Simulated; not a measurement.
# Photoelastic constants of cubic boron nitride from strained cells, and the birefringence of a stressed (001) film

## Problem

Cubic boron nitride is optically isotropic at rest. A film of it commonly grows under strong in-plane compression, which makes it uniaxial: light polarised along the film normal then has a different index from light polarised in the plane. A designer of a waveguide or a coating needs the size and sign of this difference, and the photoelastic constants supply them.

The optical permittivity $\varepsilon_\infty$, the response of the electrons alone, was computed in the local-density approximation (LDA) for a crystal at rest and under small biaxial strains. The starting structure came from the Materials Project and was relaxed at the same level. In the tables, $\parallel$ denotes directions in the strained plane and $\perp$ its normal, along which the cell is free of stress.

| quantity | symbol | value | unit | origin |
| --- | --- | --- | --- | --- |
| optical permittivity at rest | $\varepsilon_\infty$ | 4.5661 | – | computed [1] |
| in-plane stress of a (001) film, tension positive | $\sigma_c$ | −1 | GPa | chosen condition |

[1] Computed: unnamed code, plane waves and PAW, LDA, linear response at the zone centre, on cells relaxed at the same level.

Rows under biaxial strain in the (001) plane: ε∞ along and across [001], and their inverses (computed: unnamed code, plane waves and PAW, LDA, linear response at the zone centre, on cells relaxed at the same level):

| ε∥ (%) | ε⊥ (%) | σ (GPa, tension +) | ε∞ along | ε∞ across | 1/ε∞ along | 1/ε∞ across |
| --- | --- | --- | --- | --- | --- | --- |
| −1.000 | 0.459 | −9.593 | 4.5990 | 4.5310 | 0.217439 | 0.220702 |
| 1.000 | −0.465 | 8.938 | 4.5364 | 4.6037 | 0.220439 | 0.217217 |

Rows under biaxial strain in the (111) plane: ε∞ along and across [111], and their inverses (computed: unnamed code, plane waves and PAW, LDA, linear response at the zone centre, on cells relaxed at the same level):

| ε∥ (%) | ε⊥ (%) | σ (GPa, tension +) | ε∞ along | ε∞ across | 1/ε∞ along | 1/ε∞ across |
| --- | --- | --- | --- | --- | --- | --- |
| −1.000 | 0.165 | −11.566 | 4.5946 | 4.5295 | 0.217647 | 0.220775 |
| 1.000 | −0.163 | 10.565 | 4.5399 | 4.6062 | 0.220269 | 0.217099 |

1. Find $p_{11}$ and $p_{12}$ from the cells strained in the (001) plane.
2. Find $p_{44}$ from the cells strained in the (111) plane.
3. Predict how $1/\varepsilon_\infty$ changes with volume under hydrostatic strain.
4. Find the birefringence of a (001) film under an in-plane compression of 1 GPa.
5. Test the prediction of part 3 on cells of changed volume, and say which of the constants the test supports.

## The strain law in a cubic crystal

Let $B=\varepsilon_\infty^{-1}$ be the inverse dielectric tensor. To first order in strain,

$$B_i(\varepsilon)-B_i(0)=\sum_j p_{ij}\,\varepsilon_j ,$$

with $i,j=1\dots6$ and the shear strains counted double, $\varepsilon_4=2\varepsilon_{yz}$. Dropping the higher orders is the first approximation.

The twofold axes of the zinc-blende structure forbid any coupling between normal strains and off-diagonal elements of $B$, or between different shears. The threefold axes make $x$, $y$ and $z$ equivalent, and the diagonal mirror planes make the two transverse couplings equal. Three constants remain:

$$B_{xx}-B_0=p_{11}\varepsilon_{xx}+p_{12}(\varepsilon_{yy}+\varepsilon_{zz}),\qquad B_{yz}=2p_{44}\,\varepsilon_{yz},$$

and their cyclic permutations, where $B_0$ is the value at rest.

From here on, $\Delta$ means the row under tension less the row under compression. Terms quadratic in the strain cancel in this difference. The two values of $\varepsilon_\perp$ are not exactly opposite, but what this leaves of the quadratic terms is only of third order.

## Two equations from the (001) layer

With $\varepsilon_{xx}=\varepsilon_{yy}=\varepsilon_\parallel$ and $\varepsilon_{zz}=\varepsilon_\perp$, the law gives

$$\Delta B_\perp=p_{11}\Delta\varepsilon_\perp+2p_{12}\Delta\varepsilon_\parallel,$$

$$\Delta B_\parallel=p_{12}\Delta\varepsilon_\perp+(p_{11}+p_{12})\Delta\varepsilon_\parallel .$$

Subtracting the second from the first leaves

$$\Delta B_\perp-\Delta B_\parallel=(p_{11}-p_{12})(\Delta\varepsilon_\perp-\Delta\varepsilon_\parallel).$$

The strain differences, with per cent turned into plain numbers, are

$$\Delta\varepsilon_\perp=\frac{-0.465-0.459}{100}=-0.009240,\qquad \Delta\varepsilon_\parallel=\frac{1.000-(-1.000)}{100}=0.02000 .$$

Those of the inverse permittivity are

$$\Delta B_\perp=0.220439-0.217439=0.00300,$$

$$\Delta B_\parallel=0.217217-0.220702=-0.00349 .$$

Hence

$$p_{11}-p_{12}=\frac{0.00300-(-0.00349)}{-0.009240-0.02000}=-0.222 .$$

Putting $p_{11}=(p_{11}-p_{12})+p_{12}$ into the first equation and solving for $p_{12}$,

$$p_{12}=\frac{\Delta B_\perp-(p_{11}-p_{12})\Delta\varepsilon_\perp}{\Delta\varepsilon_\perp+2\Delta\varepsilon_\parallel}
=\frac{0.00300-0.002051}{0.03076}=0.0308 ,$$

$$p_{11}=-0.222+0.0308=-0.191 .$$

The small $p_{12}$ is what remains after two thirds of $\Delta B_\perp$ has been subtracted, so it is relatively the least precise of the constants.

## Shear from the (111) layer

Let $\mathbf n=(1,1,1)/\sqrt3$ be the normal. The strain tensor is

$$\varepsilon_{ij}=\varepsilon_\parallel\delta_{ij}+(\varepsilon_\perp-\varepsilon_\parallel)n_in_j .$$

Its diagonal elements are all equal, so they change the diagonal of $B$ by a common amount $a$. Its off-diagonal elements are $(\varepsilon_\perp-\varepsilon_\parallel)/3$, so every off-diagonal element of $B$ becomes

$$b=\tfrac23\,p_{44}(\varepsilon_\perp-\varepsilon_\parallel).$$

A matrix with $a$ on the diagonal and $b$ elsewhere has the eigenvalue $a+2b$ along $\mathbf n$ and $a-b$ across it. Their difference is $3b$, and therefore

$$\Delta B_\perp-\Delta B_\parallel=2p_{44}(\Delta\varepsilon_\perp-\Delta\varepsilon_\parallel).$$

For the (111) rows, $\Delta B_\perp=0.220269-0.217647=0.002622$ and $\Delta B_\parallel=0.217099-0.220775=-0.003676$. The strain differences are $-0.3280$ % and $2.000$ %, so that $\Delta\varepsilon_\perp-\Delta\varepsilon_\parallel=-0.02328$. Then

$$p_{44}=\frac{0.002622-(-0.003676)}{2\times(-0.02328)}=-0.135 .$$

This strain lets the boron and nitrogen sublattices shift against each other along the normal, which symmetry forbids in the (001) layer. The atoms were relaxed in the strained cell, so $p_{44}$ includes the effect of that shift, at zero macroscopic electric field.

## Prediction for hydrostatic strain

Under hydrostatic strain each normal strain is $\mathrm{Tr}\,\varepsilon/3$, and to first order $\mathrm d\ln V=\mathrm{Tr}\,\varepsilon$. The law becomes

$$\frac{\mathrm dB}{\mathrm d\ln V}=\frac{p_{11}+2p_{12}}{3}=\frac{-0.191+2\times0.0308}{3}=-0.0431 .$$

Expansion thus lowers $1/\varepsilon_\infty$ and raises the permittivity.

## Birefringence of the compressed film

Linear elasticity scales the difference $\delta=\varepsilon_\perp-\varepsilon_\parallel$ from the (001) rows to the film stress $\sigma_c=-1$ GPa:

$$\delta=\frac{\Delta\varepsilon_\perp-\Delta\varepsilon_\parallel}{\Delta\sigma}\,\sigma_c
=\frac{-0.009240-0.02000}{8.938-(-9.593)}\times(-1.000)=0.00158 .$$

The stresses are in GPa, and their unit cancels.

For each polarisation $B=1/n^2$, so a small change obeys $\mathrm d(1/n^2)=-2\,\mathrm dn/n^3$. Applied to the difference between normal and plane, with $n^3=\varepsilon_\infty^{3/2}$,

$$\Delta n=n_\perp-n_\parallel=-\tfrac12\,\varepsilon_\infty^{3/2}(p_{11}-p_{12})\,\delta$$

$$\Delta n=-\tfrac12\times4.5661^{3/2}\times(-0.222)\times0.00158=0.00171 .$$

Compression in the plane stretches the crystal along the normal, and the index for light polarised along the normal rises above the in-plane index. Tension reverses the sign. Light travelling along the normal sees only $n_\parallel$ and shows no birefringence; oblique or guided light does. The value holds for a single-crystal (001) film, since $p_{44}$ enters for other orientations.

## The test on changed volumes

Two further cells, one compressed and one expanded, give the slope directly.

Volume series either side of rest (computed: unnamed code, plane waves and PAW, LDA, linear response at the zone centre, on cells relaxed at the same level):

| V/V₀ | ε∞ |
| --- | --- |
| 0.98 | 4.5486 |
| 1.02 | 4.5844 |

The reference is the difference quotient

$$\frac{1/4.5844-1/4.5486}{\ln1.02-\ln0.98}.$$

| quantity | this estimate | held against | unit | estimate less reference |
| --- | --- | --- | --- | --- |
| d(1/ε∞)/d ln V, against the difference of the two volumes | −0.0431 | −0.0429 (a) | – | −2.0×10⁻⁴ |

(a) Full calculation of the withheld runs, as in [1].

The two slopes agree. Rounding $p_{11}$ to three decimals can by itself move the prediction by nearly 0.0002, which is about the whole difference.

Both sides are LDA calculations, so the agreement confirms the tensor form, the linearity at these strains and the numerical precision of the small differences in $\varepsilon_\infty$. It says nothing about the error of the functional. It also supports only the combination $p_{11}+2p_{12}$. The birefringence rests on $p_{11}-p_{12}$, which hydrostatic strain does not probe, and $p_{44}$ is likewise untested.

## Range of validity and the next calculation

The constants are long-wave values, for light well below the band gap but too fast for the lattice to follow. The wide gap of cubic BN leaves room for this in the near infrared and the visible. Towards the gap, in the ultraviolet, photoelastic constants disperse strongly and can change sign, and the values found here no longer apply.

The next step would be a linear-response calculation on the same strained cells with a functional that opens the gap, such as a hybrid. The LDA gap is too small, which makes $\varepsilon_\infty$ too large. The better calculation would lower $\varepsilon_\infty$ and, at fixed photoelastic constants, lower $\Delta n$ by about one and a half times the percentage by which $\varepsilon_\infty$ falls. It would also change $p_{11}-p_{12}$, in a direction that the present argument does not settle.

Measured cost of this study's runs, whether or not they are used above (LDA, BN, 2 atoms, cutoff 420 eV), on shared hosts:

| run | k-mesh | hardware | runs | wall time |
| --- | --- | --- | --- | --- |
| cell relaxation | 10×10×10 | 4 threads of AMD EPYC (Zen 3) | 1 | 3.4 s |
| cell relaxation | 12×12×12 | 4 threads of AMD EPYC (Zen 3) | 18 | 2.4 to 18 s each |
| DFPT phonons | 12×12×12 | 4 threads of AMD EPYC (Zen 3) | 17 | 8.6 to 38 s each |
| cell relaxation | 10×10×10 | 4 threads of Arm Neoverse V2 | 1 | 1 s |
| cell relaxation | 12×12×12 | 4 threads of Arm Neoverse V2 | 2 | 0.74 to 0.92 s each |
| DFPT phonons and Raman tensors | 12×12×12 | 4 threads of Arm Neoverse V2 | 1 | 18 s |
| SCF | 12×12×12 | 4 threads of Arm Neoverse V2 | 9 | 0.33 to 0.4 s each |
| DFPT phonons | 12×12×12 | 4 threads of Arm Neoverse V2 | 9 | 2.9 to 3.4 s each |
